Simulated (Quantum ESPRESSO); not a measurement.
# Angle-resolved view of bilayer T-SnS2, part 10 of 12

Aim: the bands that angle-resolved photoemission would see on bilayer T-SnS2, and the vacuum level.

Quantum ESPRESSO 7.5; DFT, PBEsol, plane waves, ultrasoft GBRV pseudopotentials, scalar-relativistic (the session's first sound run).

So far. Step 10 (With spin–orbit coupling): The path shows an indirect gap of 1.34 eV (valence top between K and Γ, conduction bottom at M). The least direct gap is 1.59 eV. Step 11 (Before relaxation: self-consistent run): For the gap on the k-mesh, step 4 gave 1.35 eV; this run, with another cell, gives 1.46 eV.

## Step 14: Before relaxation: bands

The bands are solved at chosen points on the fixed potential, and their plane-wave coefficients give each state's share by layer.

The input, bands.in:

```
&control
  calculation = 'bands'
  prefix = 'pes'
  outdir = './tmp'
  pseudo_dir = './pp'
  verbosity = 'high'
/
&system
  ibrav = 0
  nat = 6
  ntyp = 2
  ecutwfc = 40.0
  ecutrho = 200.0
  occupations = 'smearing'
  nbnd = 34
  smearing = 'fd'
  degauss = 0.00147
/
&electrons
  conv_thr = 6e-09
  mixing_beta = 0.3
  electron_maxstep = 120
  mixing_mode = 'local-TF'
  diago_full_acc = .true.
/
ATOMIC_SPECIES
S 32.0600 s_pbesol_v1.4.uspp.F.UPF
Sn 118.7100 sn_pbesol_v1.4.uspp.F.UPF
CELL_PARAMETERS angstrom
 3.675846880 0.000000000 0.000000000
 -1.837923440 3.183376779 0.000000000
 0.000000000 0.000000000 24.091538592
ATOMIC_POSITIONS crystal
S 0.333333333 0.666666667 0.688687380
Sn 0.666666667 0.333333333 0.628049572
S 0.000000000 0.000000000 0.567397315
S 0.666666667 0.333333333 0.432602685
Sn 0.333333333 0.666666667 0.371964877
S 0.000000000 0.000000000 0.311312620
K_POINTS crystal
48
 0.33333333 0.33333333 0.00000000 1
 0.31666667 0.31666667 0.00000000 1
 0.30000000 0.30000000 0.00000000 1
 0.28333333 0.28333333 0.00000000 1
 0.26666667 0.26666667 0.00000000 1
 0.25000000 0.25000000 0.00000000 1
 ! [... 40 more points ...]
 0.36666667 0.26666667 0.00000000 1
 0.35000000 0.30000000 0.00000000 1
```

Command:

```bash
OMP_NUM_THREADS=1 mpirun -n 8 pw.x -nk 8 -in bands.in > bands.out
```

The log of the run:

```text
[banner, memory and clock lines left out]
Program PWSCF v.7.5 starts

          URL

     Atomic positions and unit cell read from directory:
     ./tmp/pes.save/

     Message from routine setup:
     using ibrav=0 with symmetry is DISCOURAGED, use correct ibrav instead

     G-vector sticks info

     bravais-lattice index     =            0
     lattice parameter (alat)  =       6.9463  a.u.
     unit-cell volume          =    1902.4208 (a.u.)^3
     number of atoms/cell      =            6
     number of atomic types    =            2
     number of electrons       =        52.00
     number of Kohn-Sham states=           34
     kinetic-energy cutoff     =      40.0000  Ry
     charge density cutoff     =     200.0000  Ry
     Exchange-correlation= SLA  PW   PSX  PSC
                           (   1   4  10   8   0   0   0)

     celldm(1)=   6.946344  celldm(2)=   0.000000  celldm(3)=   0.000000
     celldm(4)=   0.000000  celldm(5)=   0.000000  celldm(6)=   0.000000

     crystal axes: (cart. coord. in units of alat)
               a(1) = (   1.000000   0.000000   0.000000 )
               a(2) = (  -0.500000   0.866025   0.000000 )
               a(3) = (   0.000000   0.000000   6.554010 )

     reciprocal axes: (cart. coord. in units 2 pi/alat)
               b(1) = (  1.000000  0.577350 -0.000000 )
               b(2) = (  0.000000  1.154701  0.000000 )
               b(3) = (  0.000000 -0.000000  0.152578 )

     PseudoPot. # 1 for S  read from file:
     ./pp/s_pbesol_v1.4.uspp.F.UPF
     Pseudo is Ultrasoft + core correction, Zval =  6.0
     Generated by new atomic code, or converted to UPF format
     Using radial grid of  907 points,  6 beta functions with:
                l(1) =   0
                l(2) =   0
                l(3) =   1
                l(4) =   1
                l(5) =   2
                l(6) =   2
     Q(r) pseudized with  8 coefficients,  rinner =    1.300   1.300   1.300
                                                       1.300   1.300

     PseudoPot. # 2 for Sn read from file:
     ./pp/sn_pbesol_v1.4.uspp.F.UPF
     Pseudo is Ultrasoft + core correction, Zval = 14.0
     Generated by new atomic code, or converted to UPF format
     Using radial grid of  891 points,  6 beta functions with:
                l(1) =   0
                l(2) =   0
                l(3) =   1
                l(4) =   1
                l(5) =   2
                l(6) =   2
     Q(r) pseudized with  8 coefficients,  rinner =    1.350   1.350   1.350
                                                       1.350   1.350

     atomic species   valence    mass     pseudopotential
     S                 6.00    32.06000     S ( 1.00)
     Sn               14.00   118.71000     Sn( 1.00)

      6 Sym. Ops. (no inversion) found

                                    s                        frac. trans.

      isym =  1     identity

 cryst.   s( 1) = (     1          0          0      )
                  (     0          1          0      )
                  (     0          0          1      )

 cart.    s( 1) = (  1.0000000  0.0000000  0.0000000 )
                  (  0.0000000  1.0000000  0.0000000 )
                  (  0.0000000  0.0000000  1.0000000 )

      isym =  2     120 deg rotation - cryst. axis [0,0,1]

 cryst.   s( 2) = (     0          1          0      )
                  (    -1         -1          0      )
                  (     0          0          1      )

 cart.    s( 2) = ( -0.5000000 -0.8660254  0.0000000 )
                  (  0.8660254 -0.5000000  0.0000000 )
                  (  0.0000000  0.0000000  1.0000000 )

      isym =  3     120 deg rotation - cryst. axis [0,0,-1]

 cryst.   s( 3) = (    -1         -1          0      )
                  (     1          0          0      )
                  (     0          0          1      )

 cart.    s( 3) = ( -0.5000000  0.8660254  0.0000000 )
                  ( -0.8660254 -0.5000000  0.0000000 )
                  (  0.0000000  0.0000000  1.0000000 )

      isym =  4     inv. 180 deg rotation - cart. axis [1,0,0]

 cryst.   s( 4) = (    -1          0          0      )
                  (     1          1          0      )
                  (     0          0          1      )

 cart.    s( 4) = ( -1.0000000  0.0000000  0.0000000 )
                  (  0.0000000  1.0000000  0.0000000 )
                  (  0.0000000  0.0000000  1.0000000 )

      isym =  5     inv. 180 deg rotation - cryst. axis [0,1,0]

 cryst.   s( 5) = (     1          1          0      )
                  (     0         -1          0      )
                  (     0          0          1      )

 cart.    s( 5) = (  0.5000000  0.8660254  0.0000000 )
                  (  0.8660254 -0.5000000  0.0000000 )
                  (  0.0000000  0.0000000  1.0000000 )

      isym =  6     inv. 180 deg rotation - cryst. axis [1,1,0]

 cryst.   s( 6) = (     0         -1          0      )
                  (    -1          0          0      )
                  (     0          0          1      )

 cart.    s( 6) = (  0.5000000 -0.8660254  0.0000000 )
                  ( -0.8660254 -0.5000000  0.0000000 )
                  (  0.0000000  0.0000000  1.0000000 )

   Cartesian axes

     site n.     atom                  positions (alat units)
         1        S      tau(   1) = (  -0.0000000   0.5773503   4.5136642  )
         2        Sn     tau(   2) = (   0.5000000   0.2886751   4.1162434  )
         3        S      tau(   3) = (   0.0000000   0.0000000   3.7187279  )
         4        S      tau(   4) = (   0.5000000   0.2886751   2.8352825  )
         5        Sn     tau(   5) = (  -0.0000000   0.5773503   2.4378617  )
         6        S      tau(   6) = (   0.0000000   0.0000000   2.0403461  )

   Crystallographic axes

     site n.     atom                  positions (cryst. coord.)
         1        S      tau(   1) = (  0.3333333  0.6666667  0.6886874  )
         2        Sn     tau(   2) = (  0.6666667  0.3333333  0.6280496  )
         3        S      tau(   3) = (  0.0000000  0.0000000  0.5673973  )
         4        S      tau(   4) = (  0.6666667  0.3333333  0.4326027  )
         5        Sn     tau(   5) = (  0.3333333  0.6666667  0.3719649  )
         6        S      tau(   6) = (  0.0000000  0.0000000  0.3113126  )

     number of k points=    48  Fermi-Dirac smearing, width (Ry)=  0.0015
                       cart. coord. in units 2pi/alat
        k(    1) = (   0.3333333   0.5773503   0.0000000), wk =   0.0416667
        k(    2) = (   0.3166667   0.5484828   0.0000000), wk =   0.0416667
        k(    3) = (   0.3000000   0.5196152   0.0000000), wk =   0.0416667
        k(    4) = (   0.2833333   0.4907477   0.0000000), wk =   0.0416667
        k(    5) = (   0.2666667   0.4618802   0.0000000), wk =   0.0416667
        k(    6) = (   0.2500000   0.4330127   0.0000000), wk =   0.0416667
        k(    7) = (   0.2333333   0.4041452   0.0000000), wk =   0.0416667
        k(    8) = (   0.2166667   0.3752777   0.0000000), wk =   0.0416667
        k(    9) = (   0.2000000   0.3464102   0.0000000), wk =   0.0416667
        k(   10) = (   0.1833333   0.3175426   0.0000000), wk =   0.0416667
        k(   11) = (   0.1666667   0.2886751   0.0000000), wk =   0.0416667
        k(   12) = (   0.1500000   0.2598076   0.0000000), wk =   0.0416667
        k(   13) = (   0.1333333   0.2309401   0.0000000), wk =   0.0416667
        k(   14) = (   0.1166667   0.2020726   0.0000000), wk =   0.0416667
        k(   15) = (   0.1000000   0.1732051   0.0000000), wk =   0.0416667
        k(   16) = (   0.0833333   0.1443376   0.0000000), wk =   0.0416667
[...]
cryst. coord.
[...]
k(   41) = (   0.4666667   0.0666667   0.0000000), wk =   0.0416667
        k(   42) = (   0.4500000   0.1000000   0.0000000), wk =   0.0416667
        k(   43) = (   0.4333333   0.1333333   0.0000000), wk =   0.0416667
        k(   44) = (   0.4166667   0.1666667   0.0000000), wk =   0.0416667
        k(   45) = (   0.4000000   0.2000000   0.0000000), wk =   0.0416667
        k(   46) = (   0.3833333   0.2333333   0.0000000), wk =   0.0416667
        k(   47) = (   0.3666667   0.2666667   0.0000000), wk =   0.0416667
        k(   48) = (   0.3500000   0.3000000   0.0000000), wk =   0.0416667

     Dense  grid:    90913 G-vectors     FFT dimensions: (  32,  32, 216)

     Smooth grid:    64707 G-vectors     FFT dimensions: (  27,  27, 192)

     Dynamical RAM for                 wfc:       4.22 MB

     Dynamical RAM for     wfc (w. buffer):       4.22 MB

     Dynamical RAM for           str. fact:       2.77 MB

     Dynamical RAM for           local pot:       0.00 MB

     Dynamical RAM for          nlocal pot:      13.39 MB

     Dynamical RAM for                qrad:       2.27 MB

     Dynamical RAM for          rho,v,vnew:       9.22 MB

     Dynamical RAM for           G-vectors:       5.70 MB

     Dynamical RAM for          h,s,v(r/c):       0.21 MB

     Dynamical RAM for          <psi|beta>:       0.06 MB

     Dynamical RAM for                 psi:       8.43 MB

     Dynamical RAM for                hpsi:       8.43 MB

     Dynamical RAM for                spsi:       8.43 MB

     Dynamical RAM for      wfcinit/wfcrot:       8.46 MB

     Dynamical RAM for           addusdens:      34.16 MB

     The potential is recalculated from file :
     ./tmp/pes.save/charge-density

     negative rho (up, down):  5.168E-05 0.000E+00
     Starting wfcs are   34 randomized atomic wfcs

     Band Structure Calculation
     Davidson diagonalization with overlap

     Computing kpt #:     1  of     6 on this pool

     Computing kpt #:     2  of     6 on this pool

     Computing kpt #:     3  of     6 on this pool

     Computing kpt #:     4  of     6 on this pool

     Computing kpt #:     5  of     6 on this pool

     Computing kpt #:     6  of     6 on this pool

     ethr =  1.15E-11,  avg # of iterations = 67.1

     End of band structure calculation

          k = 0.3333 0.5774 0.0000 (  8157 PWs)   bands (ev):

   -21.2189 -21.2188 -21.2127 -21.2126 -21.1263 -21.1263 -21.1201 -21.1201
   -21.1054 -21.0991 -11.5878 -11.5833 -11.5782 -11.5723  -7.5109  -7.5049
    -4.1852  -4.1184  -4.1105  -4.0273  -3.6627  -3.6614  -1.2922  -1.1344
    -1.1169  -0.9418   2.1951   2.2185   5.3977   5.6288   5.6645   6.0520
     7.0322   7.0410

          k = 0.3167 0.5485 0.0000 (  8143 PWs)   bands (ev):

   -21.2254 -21.2192 -21.2121 -21.2059 -21.1305 -21.1243 -21.1228 -21.1166
   -21.1048 -21.0986 -11.6678 -11.6567 -11.5185 -11.5127  -7.4971  -7.4894
    -4.2388  -4.1264  -4.1015  -4.0409  -3.6178  -3.5614  -1.3388  -1.1278
    -1.0969  -0.9260   2.1903   2.2180   5.3609   5.6146   5.7028   6.0473
     6.9879   6.9996

          k = 0.3000 0.5196 0.0000 (  8143 PWs)   bands (ev):

   -21.2311 -21.2249 -21.2058 -21.1996 -21.1343 -21.1281 -21.1214 -21.1152
   -21.1030 -21.0968 -11.7784 -11.7608 -11.4677 -11.4560  -7.4517  -7.4397
    -4.3387  -4.2021  -4.0531  -3.9945  -3.4655  -3.3977  -1.4305  -1.1700
    -1.0158  -0.8868   2.1802   2.2223   5.2653   5.6192   5.7502   6.0442
     6.8827   6.8959

          k = 0.2833 0.4907 0.0000 (  8149 PWs)   bands (ev):

   -21.2357 -21.2295 -21.2001 -21.1938 -21.1377 -21.1315 -21.1216 -21.1154
   -21.1006 -21.0944 -11.9127 -11.8890 -11.4318 -11.4123  -7.3710  -7.3541
    -4.4152  -4.2846  -3.9628  -3.9204  -3.2758  -3.2079  -1.5259  -1.2291
    -0.9266  -0.8425   2.1728   2.2332   5.1599   5.5877   5.8137   6.0491
     6.7457   6.7628

          k = 0.2667 0.4619 0.0000 (  8183 PWs)   bands (ev):

[...]
6.5984   6.6188

          k = 0.2500 0.4330 0.0000 (  8165 PWs)   bands (ev):

[...]
6.4532   6.4753

          k = 0.2333 0.4041 0.0000 (  8171 PWs)   bands (ev):

[...]
6.3125   6.3483

          k = 0.2167 0.3753 0.0000 (  8177 PWs)   bands (ev):

[...]
6.1722   6.2602

          k = 0.2000 0.3464 0.0000 (  8165 PWs)   bands (ev):

[...]
6.0357   6.2085

          k = 0.1833 0.3175 0.0000 (  8157 PWs)   bands (ev):

[...]
5.9131   6.1652

          k = 0.1667 0.2887 0.0000 (  8137 PWs)   bands (ev):

[...]
5.8205   6.1109

          k = 0.1500 0.2598 0.0000 (  8111 PWs)   bands (ev):

[...]
5.7659   6.0342

          k = 0.1333 0.2309 0.0000 (  8105 PWs)   bands (ev):

[...]
5.7299   5.9244

          k = 0.1167 0.2021 0.0000 (  8099 PWs)   bands (ev):

[...]
5.6720   5.7738

          k = 0.1000 0.1732 0.0000 (  8087 PWs)   bands (ev):

[...]
k = 0.0833 0.1443 0.0000 (  8079 PWs)   bands (ev):

[...]
k = 0.4667 0.3464 0.0000 (  8113 PWs)   bands (ev):

[...]
5.9217   6.0913

          k = 0.4500 0.3753 0.0000 (  8117 PWs)   bands (ev):

[...]
5.9098   6.1337

          k = 0.4333 0.4041 0.0000 (  8155 PWs)   bands (ev):

[...]
5.8982   6.2119

          k = 0.4167 0.4330 0.0000 (  8145 PWs)   bands (ev):

[...]
6.0960   6.2745

          k = 0.4000 0.4619 0.0000 (  8155 PWs)   bands (ev):

[...]
6.3421   6.3861

          k = 0.3833 0.4907 0.0000 (  8151 PWs)   bands (ev):

[...]
6.5713   6.6212

          k = 0.3667 0.5196 0.0000 (  8127 PWs)   bands (ev):

   -21.2333 -21.2271 -21.2041 -21.1978 -21.1368 -21.1306 -21.1173 -21.1111
   -21.1042 -21.0979 -11.7337 -11.7200 -11.4960 -11.4849  -7.4689  -7.4615
    -4.3087  -4.2749  -4.0602  -3.9903  -3.4678  -3.3591  -1.3716  -1.1885
    -1.0147  -0.9122   2.1632   2.1821   5.3631   5.5245   5.7510   6.0137
     6.8023   6.8512

          k = 0.3500 0.5485 0.0000 (  8137 PWs)   bands (ev):

   -21.2259 -21.2197 -21.2116 -21.2054 -21.1312 -21.1250 -21.1219 -21.1157
   -21.1050 -21.0988 -11.6569 -11.6474 -11.5269 -11.5209  -7.4991  -7.4923
    -4.2065  -4.1831  -4.0949  -4.0305  -3.6260  -3.5466  -1.3255  -1.1521
    -1.0786  -0.9312   2.1888   2.2122   5.3812   5.5825   5.7159   6.0429
     6.9724   6.9963

     XML data file, pseudopotentials, collected wavefunctions

                                        0.00s GPU  (     388 calls)
```

It took 42 s on 8 MPI ranks of Arm Neoverse V2, shared host.

A(k,E), total over k along the path and E. Zero: valence-band maximum.

Values in eV⁻¹, 12 rows by 16 columns, each cell a mean:
```
0.1 0.3 0.5 1.2 2.6 2.6 3.0 2.6 2.0 1.8 1.8 1.8 1.7 1.5 0.2 0.1
0.1 0.1 0.1 0.1 0.2 1.3 1.8 1.8 0.7 0.2 0.1 0.1 0.2 0.1 0.1 0.1
1.8 1.7 1.8 1.7 1.7 1.7 1.3 1.6 1.8 1.6 0.4 0.1 0.1 0.2 1.4 1.8
0.1 0.1 0.1 0.1 0.1 0.2 0.7 0.3 0.1 0.3 1.5 1.8 1.7 1.7 0.4 0.1
0.1 0.1 0.1 0.2 0.2 0.3 0.4 0.3 0.3 0.2 0.2 0.2 0.3 0.2 0.1 0.1
3.0 2.4 2.2 2.9 4.3 5.2 7.6 6.5 3.7 3.3 3.4 3.4 3.4 3.4 3.0 3.0
0.7 1.2 2.5 2.5 2.1 3.7 1.3 2.4 4.1 3.5 1.7 0.8 0.7 0.5 0.7 0.6
0.7 1.9 1.6 2.4 2.6 0.2 0.1 0.1 1.1 1.3 2.2 3.0 3.2 3.2 2.0 0.8
4.6 3.4 2.7 1.4 0.1 0.1 0.1 0.1 0.1 0.9 1.7 0.6 0.2 0.4 2.6 4.6
0.2 0.4 0.2 0.1 0.8 1.4 1.5 1.5 1.2 0.3 0.2 1.4 1.7 1.7 1.0 0.2
0.1 0.1 0.8 1.7 1.0 0.4 0.4 0.4 0.6 1.6 1.4 0.2 0.1 0.1 0.1 0.1
1.7 1.7 1.0 0.1 0.0 0.0 0.0 0.0 0.0 0.0 0.4 1.7 1.8 1.7 1.7 1.7
```
Columns: k along the path (Å⁻¹) from 0 to 2.70; rows upwards: E (eV) from -7.14 to 5.39.

Peaks of A(k,E) at the labelled points: for each region the eleven nearest the zero at most, each over 6 % of that point's highest, and the highest may be left out; weight and spread sum the levels within three half widths or 0.3 eV, so near peaks share levels. Peaks of the spectral function, the first 40 of 77 rows:

```tsv
point	weight on	E (eV)	A (1/eV)	weight near the peak	rms spread of levels (eV)
K	total	-7.02	7.852	2	0.003
K	total	-3.62	12.26	4	0.056
K	total	-3.16	8.457	2	0.001
K	total	-0.78	5.83	3	0.079
K	total	-0.62	9.186	4	0.124
K	total	-0.46	5.548	3	0.087
K	total	2.7	7.794	2	0.012
K	top	-7.02	2.899	0.732	0
K	top	-3.62	3.685	1.3	0.062
K	top	-3.16	2.311	0.539	0
K	top	-0.62	3	1.17	0.115
K	top	2.72	2.445	0.615	0.002
K	middle	-7.02	0.119	0.03	0.003
K	middle	-3.62	1.052	0.339	0.054
K	middle	-3.16	0.476	0.109	0.001
K	middle	-0.78	1.063	0.522	0.078
K	middle	-0.64	1.55	0.663	0.122
K	middle	-0.46	0.818	0.475	0.087
K	middle	2.7	0.915	0.235	0.012
Γ	total	-5.06	4.169	1	0
Γ	total	-4.7	4.182	1	0
Γ	total	-1.14	4.383	1	0
Γ	total	-0.52	17.37	5	0.048
Γ	total	-0.14	16.1	5	0.112
Γ	total	2.18	4.122	1	0
Γ	total	2.68	4.138	1	0
Γ	total	3.66	7.502	2	0.02
Γ	total	5.34	14.91	4	0.019
Γ	top	-5.06	1.336	0.32	0
Γ	top	-4.7	1.426	0.342	0
Γ	top	-1.14	1.284	0.293	0
Γ	top	-0.52	4.988	1.457	0.05
Γ	top	-0.14	4.572	1.441	0.114
Γ	top	2.18	1.351	0.328	0
Γ	top	2.68	1.345	0.325	0
Γ	top	3.66	2.336	0.619	0.02
Γ	top	5.32	5.442	1.449	0.019
Γ	middle	-5.06	0.838	0.205	0
Γ	middle	-4.7	0.568	0.133	0
Γ	middle	-1.14	0.976	0.24	0
```

Levels are drawn here with a half width of 0.08 eV, so heights of A(k,E) don't compare between steps with other widths.

[end of part 10 of 12]

[Logs are printed without paths, hosts, clocks, repeated set-up lines and the standing remarks that a program may print on its own settings, such as how far it seeks lower states.]

[Hosts, paths, dates, database ids (printed as entryN), source tags and the programs' standing remarks are cut or masked in the printed files.]

[Maps of the electrostatic potential energy from the unnamed code leave out the sawtooth potential of an applied field or a dipole correction, so their vacuum need not be flat; work functions include it.]
